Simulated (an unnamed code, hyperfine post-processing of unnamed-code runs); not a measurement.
# From spin density to shift: 39K in KNiF3

A spin-polarised calculation (DFT, r2SCAN, plane-wave PAW, default files (PAW set soft_2), collinear spin, scalar-relativistic; the unnamed code) with all Ni moments parallel (S = 1 each) puts a spin density ρ↑ − ρ↓ of -0.02004 e/Å³, counted along the moments, at one K nucleus (8 Ni through links of 90° (24)). Take g = 2, spin-only moments and Θ = 0 K (a pure Curie law); γ/2π of 39K is 1.9893 MHz/T.

**Task.** Find the contact field, the hyperfine constant and the contact shift at 340 K and 400 K, supposing that the crystal is a paramagnet with these local moments at both.

1. A spin density ρ_s carries a moment density μB ρ_s, and the contact field is B_c = (2μ₀/3) μB ρ_s. For 1 e/Å³ that is 7.769 T, so B_c = -0.1557 T.

2. With H = A S·I summed over the ions, A = γB_c/(2πS) = 1.9893 × −0.1557 / 1 = -0.310 MHz.

3. In a field B0 the paramagnet reaches only a fraction of saturation, M/M_sat = g μB (S + 1) B0 / [3 k_B (T − Θ)]. At 340 K this is 2.6342e-03 per tesla, or 0.619 % at 2.35 T.

4. The shift is that fraction of B_c over B0, so B0 drops out: δ = -0.1557 × 2.6342e-03 × 10⁶ = -410 ppm at 340 K.

5. At 400 K it scales by (340 − Θ)/(400 − Θ) = 0.850, to -349 ppm.

6. The sign says that the spin at the nucleus is opposite to the Ni moments, as where spin polarisation outweighs delocalisation. Over this level and the 2 others of the session's ladder with the same moment and an open gap (any hybrids aside), the field runs from -0.156 to -0.115 T. Spin flips in this cell gave a rough Θ of -316 K, not relied on, which would scale the first shift by 0.52. The flip reverses only 2 of the 6 nearest couplings; if all are alike and farther ones are small, Θ would be near -948 K, and at 340 K every shift would be 0.26 times the value at Θ = 0. Orbital and pseudocontact parts are not included.

Measured cost: 21 s on 4 threads of Arm Neoverse V2, shared host (unnamed code, SCF and fields at the nuclei, r2SCAN, spin-polarised, KNiF3, 10 atoms, k-mesh 3×6×6, cutoff 500 eV).

[Hosts, paths, dates, database ids (printed as entryN), source tags and the programs' standing remarks are cut or masked in the printed files.]
